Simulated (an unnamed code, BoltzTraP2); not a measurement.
## Strain and the band edges of HCl

Aim: how do the band edges of HCl move and split under small strains? The cell was relaxed beforehand at this level; its volume lies 13.3 % over that of the starting entry.

Method: DFT PBEsol, scalar-relativistic, plane waves, PAW, in the unnamed code.

The database entry behind the starting cell is an old determination (1933), so it need not match the best structure at ambient conditions.

## Step 1: The starting structure

The structure is tetragonal, space group I4/mmm (No. 139). The conventional cell has a = 5.299 Å, b = 5.299 Å, c = 3.067 Å, α = 90.00°, β = 90.00°, γ = 90.00°. Nearest to H lie 2 Cl at 1.53 Å. Nearest to Cl lie 2 H at 1.53 Å. Farther neighbours and most contacts between anions are not listed.

## Step 2: Tight relaxation

The runs that follow take small differences, which need a base closer to rest than an ordinary relaxation gives.

input.yaml

```yaml
crystal:
  lattice:
    - [0.0, 3.7462400354, 3.7475652738]
    - [1.5332993546, 0.0, 3.7475652738]
    - [1.5332993546, 3.7462400354, 0.0]
  atoms:
    - { symbol: H, position: [0.0, 0.0, 0.0] }
    - { symbol: Cl, position: [0.5, 0.5, 0.5] }
kpoints:
  mp_grid: { grid: [8, 8, 8] }
hamiltonian:
  xc: pbesol
scf:
  occupations: { method: fixed }
output:
  forces: true
  stress: true
  eigenvalues: true
relax:
  adjacent_minimum: "off"
  f_tol: 0.001
  max_steps: 60
  cell: { stress_tol: 0.01 }
```

Launch:

```console
dft run input.yaml --threads 2 --pin off --max-ram 5120MiB --backend cpu --events-out ev --progress --plain --runs-dir out
```

Numbers of over 12 decimals in the logs are rounded to 6 here.

Output:

```text
Engine: dft, aarch64-unknown-linux-gnu
Pseudopotentials: kind: paw
Pseudopotential: H, paw, valence charge 1, recommended cutoff 420 eV (normal), H.paw
Pseudopotential: Cl, paw, valence charge 7, recommended cutoff 420 eV (normal), Cl.paw
Functional definition: PBEsol
  exchange = pbesol_x
  correlation = pbesol_c
Crystal: 2 atoms, lattice volume = 43.053 Å³
[...]
--- Relaxed structure (5 steps of the walk, 5 accepted, 1 SCFs on fresh bases) ---
  F+E_penalty+E_count = -1076.90200166 eV   max|allowed force component| = 9.207e-30 eV/Å   (the final SCF, on the basis selected at the relaxed cell)
  cell:  # Å, volume = 43.5382 Å³
    - [0.0, 3.767601, 3.767766]
    - [1.533528, 0.0, 3.767766]
    - [1.533528, 3.767601, 0.0]
  atoms:
    - { symbol: H, position: [0, 0, 0] }
    - { symbol: Cl, position: [0.5, 0.500000, 0.5] }
[key lines of the parts left out:]
SCF converged after 6 iterations
Free energy (F): -1076.902002 eV
Fermi energy:    -2.491262 eV
P = ⅓ Tr σ = -0.0013 GPa (-0.013 kbar)
```

The job ended after 7.1 s (2 threads of Arm Neoverse V2, shared host; peak memory 0.33 GiB; 13 s of CPU time).

Relaxation path:

| step | energy less that of the first step (eV) | largest force component (eV/Å) | pressure (GPa) | volume (Å³) |
| --- | --- | --- | --- | --- |
| 1 | 0.0000 | 0.0000 | 0.02 | 43.05 |
| 2 | 0.0000 | 0.0000 | 0.01 | 43.09 |
| 3 | 0.0001 | 0.0000 | -0.02 | 43.35 |
| 4 | 0.0001 | 0.0000 | -0.01 | 43.47 |
| 5 | 0.0001 | 0.0000 | 0.00 | 43.54 |
| 6* | 0.0000 | 0.0000 | 0.00 | 43.54 |

Relaxation steps marked * repeat the geometry before them on a plane-wave basis chosen anew for their cell, so energy and pressure can jump there.

Forces are held to the 8 operations that the run works with; a distortion that breaks them can't arise in this run.

| cell as run | before | after | change |
| --- | --- | --- | --- |
| a (Å) | 5.299 | 5.328 | +0.6 % |
| b (Å) | 4.049 | 4.068 | +0.5 % |
| c (Å) | 4.048 | 4.068 | +0.5 % |
| α (°) | 81.75 | 81.83 | +0.1 % |
| β (°) | 49.13 | 49.09 | -0.1 % |
| γ (°) | 49.11 | 49.08 | -0.1 % |
| volume (Å³/atom) | 21.53 | 21.77 | +1.1 % |

Final coordinates:

```xyz
2
Lattice="0.0000 3.7676 3.7678 1.5335 0.0000 3.7678 1.5335 3.7676 0.0000" Properties=species:S:1:pos:R:3 pbc="T T T"
H     0.0000    0.0000    0.0000
Cl    1.5335    3.7676    3.7678
```

Numbers from this step:

```
free energy                         : -1076.9020 eV
pressure                            : -0.001280 GPa
energy per atom                     : -538.4510 eV
volume per atom                     : 21.77 Å³
VBM k                               : 0.375, 0.25, -0.25
CBM k                               : 0, -0.5, -0.5
gap on the ground-state mesh        : 2.888 eV
direct gap on the ground-state mesh : 3.315 eV
```

## Step 3: Effective masses

Central differences along 13 directions give the curvature at each extremum. Two step lengths are used, which the caption names.

input.yaml

```yaml
crystal:
  lattice:
    - [0.0, 3.767600933, 3.7677656965]
    - [1.5335275275, 0.0, 3.7677656965]
    - [1.5335275275, 3.767600933, 0.0]
  atoms:
    - { symbol: H, position: [0.0, 0.0, 0.0] }
    - { symbol: Cl, position: [0.5, 0.5, 0.5] }
kpoints:
  mp_grid: { grid: [8, 8, 8] }
hamiltonian:
  xc: pbesol
scf:
  occupations: { method: gaussian, width: 0.01 }
  n_extra_bands: 8
output:
  eigenvalues: true
  eigenstates:
    kpoints:
      - [0.0, -0.5, -0.5]
      - [0.0, -0.498047452, -0.498047452]
      - [0.004797058, -0.5, -0.495202942]
      - [0.004797268, -0.495202732, -0.5]
      - [0.003392033, -0.49861934, -0.495227308]
      - [-0.003392033, -0.49861934, -0.502011373]
      - [0.003392181, -0.495227159, -0.49861934]
      - [-0.003392181, -0.502011521, -0.49861934]
      [... 151 more points cut here ...]
checkpoint:
  read: start.run
  write: ck
  compress: false
  write_wavefunctions: false
  write_every: 100000
```

Output:

```text
Warning: 8 symmetry operations that the atoms keep within the bar at which the run's group was sought (crystal.symmetry.tolerance 1.0e-5, or twice it) were not taken beside the 8 unitary ones that the detection took (of a slab, those that keep its plane). If the more symmetric cell is meant, write the vectors of crystal.lattice to more decimals, or, with the positions in fractional coordinates, give it by lengths and [...]
[...]
Fermi energy:    -1.047163 eV
[...]
--- Band table (eV; the first three rows and the last of 95) ---
  k-point 0: bands = [-16.8257, -2.9151, -2.9149, -2.8520, 0.6170, 4.3210, 8.1562, 13.3820, ... 4 higher]
  k-point 1: bands = [-16.6408, -4.6544, -2.8893, -2.8721, 2.7701, 4.7515, 8.4383, 11.5722, ... 4 higher]
  k-point 2: bands = [-16.1242, -7.0916, -2.8008, -2.7558, 5.5630, 6.5342, 8.5395, 9.6307, ... 4 higher]
  k-point 94: bands = [-16.7225, -4.0709, -2.9090, -2.8031, 0.5121, 7.0813, 8.0161, 10.7348, ... 4 higher]
[key lines of the parts left out:]
SCF converged after 2 iterations
Free energy (F): -1076.902013 eV
```

Run time: 2.4 s. Hardware: 2 threads; peak memory 0.3 GiB; 4.6 s of CPU time.

This step gave:

```yaml
gap: 2.872 eV
least_direct_gap_at_the_extrema: 3.367 eV
```

Principal masses from central differences at 0.008 and 0.03 1/Å; none where several bands meet, where no mass tensor could be fitted or where the gap at the point is too small for a parabola. Band extrema:

| band | point | k1 | k2 | k3 | valleys in the zone | degeneracy | E - E_VBM (eV) | direct gap there (eV) | m1 (m_e) | m2 (m_e) | m3 (m_e) | DOS mass of one valley (m_e) | conductivity mass (m_e) | non-parabolicity (1/eV) |
| --- | --- | --- | --- | --- | --- | --- | --- | --- | --- | --- | --- | --- | --- | --- |
| conduction | M | 0 | -0.5 | -0.5 | 1 | 1 | 2.872 | 3.367 | 0.072 | 7.7 | 7.7 | 1.62 | 0.212 | 0.44 |
| valence | (-0.5,-0.69,-0.19) | -0.5 | 0.3137 | -0.1863 | 2 | 1 | 0 | 9.611 | 1.89 | 2.62 | 54.4 | 6.47 | 3.24 | - |
| valence | (-0.5,0.19,-0.31) | -0.5 | 0.1864 | -0.3136 | 2 | 1 | 0 | 9.611 | 1.89 | 2.63 | 54.4 | 6.47 | 3.24 | - |

The refined gap is 2.872 eV, 16 meV under the value on the ground-state mesh, which misses an extremum.

## Step 4: Strained cell: uniform, +0.5 %

Uniform scaling of the cell gives the volume potentials and the stiffness against it.

The cell differs from the one that the last finished run ended in (a 5.328 → 5.355 Å, b 4.068 → 4.088 Å, c 4.068 → 4.088 Å).

input.yaml

```yaml
crystal:
  lattice:
    - [0.0, 3.7864389377, 3.786604525]
    - [1.5411951651, 0.0, 3.786604525]
    - [1.5411951651, 3.7864389377, 0.0]
  atoms:
    - { symbol: H, position: [0.0, 0.0, 0.0] }
    - { symbol: Cl, position: [0.5, 0.5, 0.5] }
kpoints:
  mp_grid: { grid: [8, 8, 8] }
hamiltonian:
  xc: pbesol
scf:
  occupations: { method: gaussian, width: 0.01 }
  n_extra_bands: 6
output:
  forces: true
  stress: true
  eigenvalues: true
  eigenstates: { kpoints: [[0.0, 0.5, 0.5], [0.5, 0.313659251, -0.186340749]] }
  write_potential: true
  volumetric_format: npy
```

Output:

```text
[...]
Crystal: 2 atoms, lattice volume = 44.195 Å³
Basis set: ecut = 420 eV, 837 PW (Γ), exchange–correlation on 72×60×60 points (8 copies of the dense FFT grid, shifted against one another)
Bands: 10, of which v1, the nominal top of the filled ones, is band 4 counted from 1 (3 counted from 0)
Symmetry: 8 space group operations
[...]
k-points: 95 of 512
[...]
Free energy (F): -1076.901125 eV
[...]
Internal energy: -1076.901125 eV  (E = F + TS)
E sigma→0 (E₀):  -1076.901125 eV
Fermi energy:    -1.158169 eV
[...]
--- Stress (GPa, compression-positive) ---
       -1.228790       0.000000       0.000000
        0.000000      -0.010131       0.000000
        0.000000       0.000000      -0.010225
  P = ⅓ Tr σ = -0.4164 GPa (-4.164 kbar)
--- Band table (eV; the first three rows and the last of 95) ---
[...]
[key lines of the parts left out:]
SCF converged after 6 iterations
```

The job ended after 1.7 s (2 threads; peak memory 0.31 GiB).

From the run's Fermi level; bands 1 to 4 are filled. Levels at the listed points:

| k1 | k2 | k3 | band 2 (eV) | band 3 (eV) | band 4 (eV) | band 5 (eV) | band 6 (eV) | band 7 (eV) |
| --- | --- | --- | --- | --- | --- | --- | --- | --- |
| 0 | 0.5 | 0.5 | -2.712 | -2.711 | -1.919 | 1.421 | 7.079 | 12.04 |
| 0.5 | 0.3137 | -0.1863 | -7.846 | -1.973 | -1.405 | 8.19 | 8.578 | 10.07 |

The pressure is -0.42 GPa.

The run ends at a pressure of -0.42 GPa.

## Step 5: Strained cell: uniform, -0.5 %

The same strain reversed: the difference of the two runs gives the linear term.

input.yaml, as its differences from that of step 4:

```diff
@@ -2,5 +2,5 @@
   lattice:
-    - [0.0, 3.7864389377, 3.786604525]
-    - [1.5411951651, 0.0, 3.786604525]
-    - [1.5411951651, 3.7864389377, 0.0]
+    - [0.0, 3.7487629284, 3.748926868]
+    - [1.5258598898, 0.0, 3.748926868]
+    - [1.5258598898, 3.7487629284, 0.0]
   atoms:
```

Output:

```text
[...]
Crystal: 2 atoms, lattice volume = 42.888 Å³
Basis set: ecut = 420 eV, 821 PW (Γ), exchange–correlation on 72×60×60 points (8 copies of the dense FFT grid, shifted against one another)
Bands: 10, of which v1, the nominal top of the filled ones, is band 4 counted from 1 (3 counted from 0)
Symmetry: 8 space group operations
[...]
k-points: 95 of 512
[...]
Free energy (F): -1076.901114 eV
[...]
Internal energy: -1076.901114 eV  (E = F + TS)
E sigma→0 (E₀):  -1076.901114 eV
Fermi energy:    -0.934028 eV
[...]
--- Stress (GPa, compression-positive) ---
        1.288937       0.000000       0.000000
        0.000000       0.017344       0.000000
        0.000000       0.000000       0.017227
  P = ⅓ Tr σ = 0.4412 GPa (4.412 kbar)
--- Band table (eV; the first three rows and the last of 95) ---
[...]
[key lines of the parts left out:]
SCF converged after 6 iterations
```

Wall time 1.6 s (2 threads); peak memory 0.31 GiB; 3.1 s of CPU time.

From the run's Fermi level; bands 1 to 4 are filled. Levels at the listed points:

| k1 | k2 | k3 | band 2 (eV) | band 3 (eV) | band 4 (eV) | band 5 (eV) | band 6 (eV) | band 7 (eV) |
| --- | --- | --- | --- | --- | --- | --- | --- | --- |
| 0 | 0.5 | 0.5 | -2.832 | -2.832 | -1.927 | 1.468 | 6.98 | 12.19 |
| 0.5 | 0.3137 | -0.1863 | -8.023 | -2.06 | -1.451 | 8.176 | 8.521 | 10.07 |

The pressure is 0.44 GPa.

The run ends at a pressure of 0.44 GPa.

## Step 6: Strained cell: along x, +0.5 %

A stretch along x gives the potentials and stresses for that axis.

input.yaml, as its differences from that of step 5:

```diff
@@ -2,5 +2,5 @@
   lattice:
-    - [0.0, 3.7487629284, 3.748926868]
-    - [1.5258598898, 0.0, 3.748926868]
-    - [1.5258598898, 3.7487629284, 0.0]
+    - [0.0, 3.767600933, 3.7677656965]
+    - [1.5411951651, 0.0, 3.7677656965]
+    - [1.5411951651, 3.767600933, 0.0]
   atoms:
```

Output:

```text
[...]
Crystal: 2 atoms, lattice volume = 43.756 Å³
Basis set: ecut = 420 eV, 821 PW (Γ), exchange–correlation on 72×60×60 points (8 copies of the dense FFT grid, shifted against one another)
Bands: 10, of which v1, the nominal top of the filled ones, is band 4 counted from 1 (3 counted from 0)
Symmetry: 8 space group operations
[...]
k-points: 95 of 512
[...]
Free energy (F): -1076.901146 eV
[...]
Internal energy: -1076.901146 eV  (E = F + TS)
E sigma→0 (E₀):  -1076.901146 eV
Fermi energy:    -1.102903 eV
[...]
--- Stress (GPa, compression-positive) ---
       -1.237405       0.000000      -0.000000
        0.000000       0.000976      -0.000000
       -0.000000      -0.000000       0.000876
  P = ⅓ Tr σ = -0.4119 GPa (-4.119 kbar)
--- Band table (eV; the first three rows and the last of 95) ---
[...]
[key lines of the parts left out:]
SCF converged after 6 iterations
```

Wall time 1.6 s (2 threads); peak memory 0.31 GiB; 3.1 s of CPU time.

From the run's Fermi level; bands 1 to 4 are filled. Levels at the listed points:

| k1 | k2 | k3 | band 2 (eV) | band 3 (eV) | band 4 (eV) | band 5 (eV) | band 6 (eV) | band 7 (eV) |
| --- | --- | --- | --- | --- | --- | --- | --- | --- |
| 0 | 0.5 | 0.5 | -2.721 | -2.721 | -1.922 | 1.415 | 7.072 | 12.11 |
| 0.5 | 0.3137 | -0.1863 | -7.846 | -1.984 | -1.399 | 8.207 | 8.576 | 10.1 |

At this level the gap is 2.83 eV on the k-mesh of the self-consistent run, which can miss the band edges.

## Step 7: Strained cell: along x, -0.5 %

The opposite sign, so that central differences cancel the even orders.

input.yaml, as its differences from that of step 6:

```diff
@@ -3,4 +3,4 @@
     - [0.0, 3.767600933, 3.7677656965]
-    - [1.5411951651, 0.0, 3.7677656965]
-    - [1.5411951651, 3.767600933, 0.0]
+    - [1.5258598898, 0.0, 3.7677656965]
+    - [1.5258598898, 3.767600933, 0.0]
   atoms:
```

Output:

```text
[...]
Crystal: 2 atoms, lattice volume = 43.320 Å³
Basis set: ecut = 420 eV, 821 PW (Γ), exchange–correlation on 72×60×60 points (8 copies of the dense FFT grid, shifted against one another)
Bands: 10, of which v1, the nominal top of the filled ones, is band 4 counted from 1 (3 counted from 0)
Symmetry: 8 space group operations
[...]
k-points: 95 of 512
[...]
Free energy (F): -1076.901144 eV
[...]
Internal energy: -1076.901144 eV  (E = F + TS)
E sigma→0 (E₀):  -1076.901144 eV
Fermi energy:    -0.990629 eV
[...]
--- Stress (GPa, compression-positive) ---
        1.272813       0.000000      -0.000000
        0.000000       0.004504      -0.000000
       -0.000000      -0.000000       0.004393
  P = ⅓ Tr σ = 0.4272 GPa (4.272 kbar)
--- Band table (eV; the first three rows and the last of 95) ---
[...]
[key lines of the parts left out:]
SCF converged after 6 iterations
```

Wall time 1.6 s (2 threads); peak memory 0.31 GiB.

From the run's Fermi level; bands 1 to 4 are filled. Levels at the listed points:

| k1 | k2 | k3 | band 2 (eV) | band 3 (eV) | band 4 (eV) | band 5 (eV) | band 6 (eV) | band 7 (eV) |
| --- | --- | --- | --- | --- | --- | --- | --- | --- |
| 0 | 0.5 | 0.5 | -2.821 | -2.821 | -1.924 | 1.473 | 6.987 | 12.11 |
| 0.5 | 0.3137 | -0.1863 | -8.023 | -2.049 | -1.457 | 8.158 | 8.523 | 10.04 |

The run ends at a pressure of 0.43 GPa.

(Continued in part 2 of 2.)

[Launcher and loader lines and one remark on files are left out of these logs.]

[Logs are printed without paths, hosts, clocks, repeated set-up lines and the standing remarks that a program may print on its own settings, such as how far it seeks lower states.]

[Hosts, paths, dates, database ids (printed as entryN), source tags and the programs' standing remarks are cut or masked in the printed files.]
